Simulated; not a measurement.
# FeBr3: which magnetic order is lowest, part 3 of 3

Does FeBr3 prefer parallel or opposed moments?

Plane-wave spin-polarised DFT; first run at PBEsol with U = 4.5 eV on Fe d; each input names its own settings.

So far. Step 5 (Order 4, typed as antiferro q=(1/2,1/2,1/2) +−−+): The run ends antiferromagnetic, with moments up to 3.90 μB, 1.44 meV an atom below the first run in free energy. Step 6 (Run 5 (antiferro q=(0,1/2,1/2) +−+−)): The run ends antiferromagnetic, with moments up to 3.90 μB, 1.00 meV an atom below the first run in free energy.

In doubt: couplings from runs with rigid moments are approximate, which bears on exchange couplings and what follows from them.

## 7. Run 6 (antiferro q=(1/2,1/2,1/2) +−+−)

Level of this step: PBEsol with U = 4.5 eV on Fe d; plane-wave spin-polarised DFT, collinear, default PAW files, self-consistent single point.

To compare like with like, the orbital state of the lowest run so far is carried over.

The cell is doubled to 16 atoms to hold this order.

The input, input.yaml:

```yaml
crystal:
  lattice:
    - [6.481635723, 3.7421741294, 12.6348166272]
    - [0.0, 3.7421741294, 12.6348166272]
    - [3.2408178615, -1.8710870648, 12.6348166272]
  atoms:
    - { symbol: Fe, position: [0.83315031, 0.33369938, 0.33369938], spin: 4.0 }
    - { symbol: Fe, position: [0.33315031, 0.33369938, 0.33369938], spin: -4.0 }
    - { symbol: Fe, position: [0.66684969, 0.66630062, 0.66630062], spin: 4.0 }
    - { symbol: Fe, position: [0.16684969, 0.66630062, 0.66630062], spin: -4.0 }
    - { symbol: Br, position: [0.104534545, 0.43463249, 0.0765085] }
    - { symbol: Br, position: [0.604534545, 0.43463249, 0.0765085] }
    - { symbol: Br, position: [0.460832965, 0.72021008, 0.43463249] }
    - { symbol: Br, position: [0.960832965, 0.72021008, 0.43463249] }
    - { symbol: Br, position: [0.818956955, 0.0765085, 0.72021008] }
    - { symbol: Br, position: [0.318956955, 0.0765085, 0.72021008] }
    - { symbol: Br, position: [0.395465455, 0.56536751, 0.9234915] }
    - { symbol: Br, position: [0.895465455, 0.56536751, 0.9234915] }
    - { symbol: Br, position: [0.039167035, 0.27978992, 0.56536751] }
    - { symbol: Br, position: [0.539167035, 0.27978992, 0.56536751] }
    - { symbol: Br, position: [0.681043045, 0.9234915, 0.27978992] }
    - { symbol: Br, position: [0.181043045, 0.9234915, 0.27978992] }
magnetization:
  spin_polarized: true
kpoints:
  mp_grid: { grid: [2, 4, 4] }
hamiltonian:
  xc: pbesol
  hubbard:
    occupation_matrices:
      a0_more:
        matrix:
          - [0.998, 0.0, 0.0, 0.0, 0.0]
          - [0.0, 0.9976, 0.0001, -0.0003, 0.0]
          - [0.0, 0.0001, 0.9975, 0.0, 0.0003]
          - [0.0, -0.0003, 0.0, 0.9978, 0.0]
          - [0.0, 0.0, 0.0003, 0.0, 0.9978]
      a0_less:
        matrix:
          - [0.0607, 0.0003, 0.0002, -0.0007, -0.0011]
          - [0.0003, 0.3332, -0.0011, 0.1819, 0.0014]
          - [0.0002, -0.0011, 0.334, -0.0004, -0.1829]
          - [-0.0007, 0.1819, -0.0004, 0.1947, 0.0012]
          - [-0.0011, 0.0014, -0.1829, 0.0012, 0.1966]
      a1_more:
        matrix:
          - [0.998, 0.0, 0.0, 0.0, 0.0]
          - [0.0, 0.9976, 0.0001, -0.0003, 0.0]
          - [0.0, 0.0001, 0.9975, 0.0, 0.0003]
          - [0.0, -0.0003, 0.0, 0.9978, 0.0]
          - [0.0, 0.0, 0.0003, 0.0, 0.9978]
      a1_less:
        matrix:
          - [0.0607, 0.0003, 0.0002, -0.0007, -0.0011]
          - [0.0003, 0.3332, -0.0011, 0.1819, 0.0014]
          - [0.0002, -0.0011, 0.334, -0.0004, -0.1829]
          - [-0.0007, 0.1819, -0.0004, 0.1947, 0.0012]
          - [-0.0011, 0.0014, -0.1829, 0.0012, 0.1966]
    sites:
      - { site: 0, l: d, u_eff: 4.5, starting_ns: [{ spin: up, occupation_matrix: a0_more }, { spin: down, occupation_matrix: a0_less }] }
      - { site: 1, l: d, u_eff: 4.5, starting_ns: [{ spin: up, occupation_matrix: a0_less }, { spin: down, occupation_matrix: a0_more }] }
      - { site: 2, l: d, u_eff: 4.5, starting_ns: [{ spin: up, occupation_matrix: a1_more }, { spin: down, occupation_matrix: a1_less }] }
      - { site: 3, l: d, u_eff: 4.5, starting_ns: [{ spin: up, occupation_matrix: a1_less }, { spin: down, occupation_matrix: a1_more }] }
    projectors: ortho-atomic
scf:
  occupations: { method: fermi_dirac, width: 0.1 }
  lower_state_search: "off"
checkpoint:
  write: ground.run
  compress: false
  write_wavefunctions: false
  write_every: 100000
```

Launch:

```bash
dft run input.yaml --threads 4 --pin off --max-ram 8192MiB --backend cpu --events-out ev --progress --plain --runs-dir out
```

Numbers of over 12 decimals in the logs are rounded to 6 here.

Log:

```text
[...]
Crystal: 16 atoms, lattice volume = 459.694 Å³
Basis set: ecut = 420 eV, 9001 PW (Γ)
Bands: 99, of which v1, the nominal top of the filled ones, is band 74 counted from 1 (73 counted from 0)
Symmetry: 2 space group operations
k-points: 20 of 32
[...]
Starting moments: Σ|m| = 16 μB on 4 of 16 sites
[...]
Free energy (F): -50632.004349 eV
[...]
Internal energy: -50631.999943 eV  (E = F + TS)
E sigma→0 (E₀):  -50632.002146 eV
Entropy (-TS):   -0.004406 eV (-0.275 meV/atom)
Fermi energy:    3.674355 eV
[...]
--- Specified on-site occupations, and those of the state reported ---
  electrons in the specified blocks: 24.4316 specified, 24.4283 found
[...]
Occupation matrices written to <dir>
[key lines of the parts left out:]
SCF converged after 17 iterations
Magnetization: 0.0000 μB (74.0000 up, 74.0000 down)
```

The job ended after 32 s (4 threads of Arm Neoverse V2, shared host; peak memory 2.6 GiB).

The run ends antiferromagnetic, with moments up to 3.90 μB, 0.318 meV an atom above the first run in free energy.

## 8. Start 7: ferro ++

An open shell under U can end in several orbital states, so this order is run again from the occupation matrices of the lowest run so far.

The input, input.yaml:

```yaml
crystal:
  lattice:
    - [3.2408178615, 1.8710870647, 6.3174083136]
    - [-3.2408178615, 1.8710870647, 6.3174083136]
    - [0.0, -3.7421741295, 6.3174083136]
  atoms:
    - { symbol: Fe, position: [0.33369938, 0.33369938, 0.33369938], spin: 4.0 }
    - { symbol: Fe, position: [0.66630062, 0.66630062, 0.66630062], spin: 4.0 }
    - { symbol: Br, position: [0.72021008, 0.43463249, 0.0765085] }
    - { symbol: Br, position: [0.0765085, 0.72021008, 0.43463249] }
    - { symbol: Br, position: [0.43463249, 0.0765085, 0.72021008] }
    - { symbol: Br, position: [0.27978992, 0.56536751, 0.9234915] }
    - { symbol: Br, position: [0.9234915, 0.27978992, 0.56536751] }
    - { symbol: Br, position: [0.56536751, 0.9234915, 0.27978992] }
magnetization:
  spin_polarized: true
kpoints:
  mp_grid: { grid: [4, 4, 4] }
hamiltonian:
  xc: pbesol
  hubbard:
    occupation_matrices:
      a0_more:
        matrix:
          - [0.998, 0.0, 0.0, 0.0, 0.0]
          - [0.0, 0.9976, 0.0001, -0.0003, 0.0]
          - [0.0, 0.0001, 0.9975, 0.0, 0.0003]
          - [0.0, -0.0003, 0.0, 0.9978, 0.0]
          - [0.0, 0.0, 0.0003, 0.0, 0.9978]
      a0_less:
        matrix:
          - [0.0607, 0.0003, 0.0002, -0.0007, -0.0011]
          - [0.0003, 0.3332, -0.0011, 0.1819, 0.0014]
          - [0.0002, -0.0011, 0.334, -0.0004, -0.1829]
          - [-0.0007, 0.1819, -0.0004, 0.1947, 0.0012]
          - [-0.0011, 0.0014, -0.1829, 0.0012, 0.1966]
      a1_more:
        matrix:
          - [0.998, 0.0, 0.0, 0.0, 0.0]
          - [0.0, 0.9976, 0.0001, -0.0003, 0.0]
          - [0.0, 0.0001, 0.9975, 0.0, 0.0003]
          - [0.0, -0.0003, 0.0, 0.9978, 0.0]
          - [0.0, 0.0, 0.0003, 0.0, 0.9978]
      a1_less:
        matrix:
          - [0.0607, 0.0003, 0.0002, -0.0007, -0.0011]
          - [0.0003, 0.3332, -0.0011, 0.1819, 0.0014]
          - [0.0002, -0.0011, 0.334, -0.0004, -0.1829]
          - [-0.0007, 0.1819, -0.0004, 0.1947, 0.0012]
          - [-0.0011, 0.0014, -0.1829, 0.0012, 0.1966]
    sites:
      - { site: 0, l: d, u_eff: 4.5, starting_ns: [{ spin: up, occupation_matrix: a0_more }, { spin: down, occupation_matrix: a0_less }] }
      - { site: 1, l: d, u_eff: 4.5, starting_ns: [{ spin: up, occupation_matrix: a1_more }, { spin: down, occupation_matrix: a1_less }] }
    projectors: ortho-atomic
scf:
  occupations: { method: fermi_dirac, width: 0.1 }
  lower_state_search: "off"
checkpoint:
  write: ground.run
  compress: false
  write_wavefunctions: false
  write_every: 100000
```

Log:

```text
[...]
Crystal: 8 atoms, lattice volume = 229.847 Å³
Basis set: ecut = 420 eV, 4527 PW (Γ)
Bands: 50, of which v1, the nominal top of the filled ones, is band 37 counted from 1 (36 counted from 0)
Symmetry: 2 space group operations
k-points: 36 of 64
[...]
Starting moments: Σ|m| = 8 μB on 2 of 8 sites
[...]
Free energy (F): -25316.004717 eV
[...]
Internal energy: -25316.002331 eV  (E = F + TS)
E sigma→0 (E₀):  -25316.003524 eV
Entropy (-TS):   -0.002386 eV (-0.298 meV/atom)
Fermi energy:    3.654216 eV
[...]
--- Specified on-site occupations, and those of the state reported ---
  electrons in the specified blocks: 12.2158 specified, 12.2185 found
[...]
Occupation matrices written to <dir>
[key lines of the parts left out:]
SCF converged after 19 iterations
Magnetization: 9.9976 μB (41.9988 up, 32.0012 down)
```

Run time: 20 s. Hardware: 4 threads; peak memory 1.1 GiB.

The run ends ferromagnetic, with moments up to 3.90 μB.

It ends on the same state as the earlier run of this order.

## 9. Start 8: antiferro +−

The same order again, its shells started from the orbital state of the lowest run.

Changes to input.yaml since step 8:

```diff
@@ -7,3 +7,3 @@
     - { symbol: Fe, position: [0.33369938, 0.33369938, 0.33369938], spin: 4.0 }
-    - { symbol: Fe, position: [0.66630062, 0.66630062, 0.66630062], spin: 4.0 }
+    - { symbol: Fe, position: [0.66630062, 0.66630062, 0.66630062], spin: -4.0 }
     - { symbol: Br, position: [0.72021008, 0.43463249, 0.0765085] }
@@ -52,3 +52,3 @@
       - { site: 0, l: d, u_eff: 4.5, starting_ns: [{ spin: up, occupation_matrix: a0_more }, { spin: down, occupation_matrix: a0_less }] }
-      - { site: 1, l: d, u_eff: 4.5, starting_ns: [{ spin: up, occupation_matrix: a1_more }, { spin: down, occupation_matrix: a1_less }] }
+      - { site: 1, l: d, u_eff: 4.5, starting_ns: [{ spin: up, occupation_matrix: a1_less }, { spin: down, occupation_matrix: a1_more }] }
     projectors: ortho-atomic
```

Log:

```text
[...]
Crystal: 8 atoms, lattice volume = 229.847 Å³
Basis set: ecut = 420 eV, 4527 PW (Γ)
Bands: 50, of which v1, the nominal top of the filled ones, is band 37 counted from 1 (36 counted from 0)
Symmetry: 1 space group operations
k-points: 36 of 64 (time reversal used)
[...]
Starting moments: Σ|m| = 8 μB on 2 of 8 sites
[...]
Free energy (F): -25316.004498 eV
[...]
Internal energy: -25316.002379 eV  (E = F + TS)
E sigma→0 (E₀):  -25316.003439 eV
Entropy (-TS):   -0.002119 eV (-0.265 meV/atom)
Fermi energy:    3.676932 eV
[...]
--- Specified on-site occupations, and those of the state reported ---
  electrons in the specified blocks: 12.2158 specified, 12.2149 found
[...]
Occupation matrices written to <dir>
[key lines of the parts left out:]
SCF converged after 17 iterations
Magnetization: 0.0000 μB (37.0000 up, 37.0000 down)
```

Elapsed: 30 s, on 4 threads; peak memory 1 GiB; 2 min of CPU time.

The run ends antiferromagnetic, with moments up to 3.90 μB.

It ends on the same state as the earlier run of this order.

## 10. Ranking

Lowest of the starts tried; no proof of the ground state. Ranking, by row:

| typed order | final state | order kept | energy over the lowest (meV an atom) | energy (meV a magnetic atom) | largest moment (μB) | net moment (μB a cell) | atoms |
| --- | --- | --- | --- | --- | --- | --- | --- |
| antiferro q=(0,1/2,1/2) +--+ | antiferromagnetic | yes | 0 | 0 | 3.897 | 0 | 16 |
| antiferro q=(1/2,1/2,1/2) +--+ | antiferromagnetic | yes | 0.003 | 0.012 | 3.898 | 0 | 16 |
| antiferro q=(0,1/2,1/2) +-+- | antiferromagnetic | yes | 0.442 | 1.768 | 3.897 | 0 | 16 |
| ferro ++ | ferromagnetic | yes | 1.446 | 5.782 | 3.901 | 9.998 | 8 |
| antiferro +- | antiferromagnetic | yes | 1.473 | 5.891 | 3.897 | 0 | 8 |
| antiferro q=(1/2,1/2,1/2) +-+- | antiferromagnetic | yes | 1.763 | 7.053 | 3.898 | 0 | 16 |

## 11. Against a Heisenberg model

Couplings from a run on the lowest state (rigid moments), the nearest shells, then any above a tenth of the largest J:

| pair | distance (Å) | mean J (meV) | range within the shell (meV) |
| --- | --- | --- | --- |
| Fe–Fe | 3.74 | -5.56 | 0.18 |
| Fe–Fe | 6.30 | -0.251 | 0 |
| Fe–Fe | 6.48 | -0.685 | 0.0064 |
| Fe–Fe | 7.34 | -0.259 | 0.012 |
| Fe–Fe | 7.35 | -0.298 | 0.0065 |
| Fe–Fe | 7.48 | -0.225 | 0.0053 |
| Fe–Fe | 9.04 | -0.156 | 0.32 |
| Fe–Fe | 9.79 | -0.00207 | 0 |

With E = −Σ J e·e over ordered pairs, summed pair by pair out to 11.23 Å, the orders cost (meV a magnetic atom):

| typed order | self-consistent | from the couplings |
| --- | --- | --- |
| antiferro q=(0,1/2,1/2) +--+ | 0.0 | 0.0 |
| antiferro q=(1/2,1/2,1/2) +--+ | 0.0 | 15.1 |
| antiferro q=(0,1/2,1/2) +-+- | 1.8 | -10.1 |
| ferro ++ | 5.8 | 22.4 |
| antiferro +- | 5.9 | -16.9 |
| antiferro q=(1/2,1/2,1/2) +-+- | 7.1 | -15.8 |

## 12. What came out

```
lowest state found                : antiferromagnetic (typed antiferro q=(0,1/2,1/2) +−−+)
largest site moment in that state : 3.90 μB
net moment a cell in that state   : 0 μB
next state                        : antiferromagnetic, 0.0119 meV a magnetic atom higher
```

**Reading.** Of the runs that finished, the antiferromagnetic state from the start «antiferro q=(0,1/2,1/2) +−−+» lies lowest, with moments up to 3.90 μB, 0.012 meV a magnetic atom below the next, another antiferromagnetic state. The two lowest states lie so close that the mesh, the functional or spin–orbit coupling could swap them. The moments on Fe change by no more than 1 % between the orders, so they keep their size. A coupling run on the lowest state with moments reads a negative rotation (-68 meV a cell at q = (0.00, 0.00, 0.00) of its cell, a point of a coarse mesh), so another order, collinear or not, may lie lower; for orders in the ranking the self-consistent energies outweigh this reading. The couplings rank the orders otherwise than the self-consistent runs; why was not tested. These are free energies at a smearing of 0.1 eV; extrapolated to zero width the step to the next state is 0.00979 meV a magnetic atom.

What this leaves open: Only 6 distinct end states were reached, which is no proof of the ground state: further patterns and wavevectors are not in the ranking. The cell is a computed entry of a database, at its computed volume; whether it is the phase that this substance takes at low temperature was not checked, so the results belong to this structure alone. The program's own search for lower states was off in the run that this rests on.

[Logs and program files are shortened in this print: banners, set-up blocks, solver, clock and traceback lines can be left out without a mark of their own.]

[Logs are printed without paths, hosts, clocks, repeated set-up lines and the standing remarks that a program may print on its own settings, such as how far it seeks lower states.]

[Hosts, paths, dates, database ids (printed as entryN), source tags and the programs' standing remarks are cut or masked in the printed files.]

[Where a cell is said to come from a database of computed structures, the database is the Materials Project.]
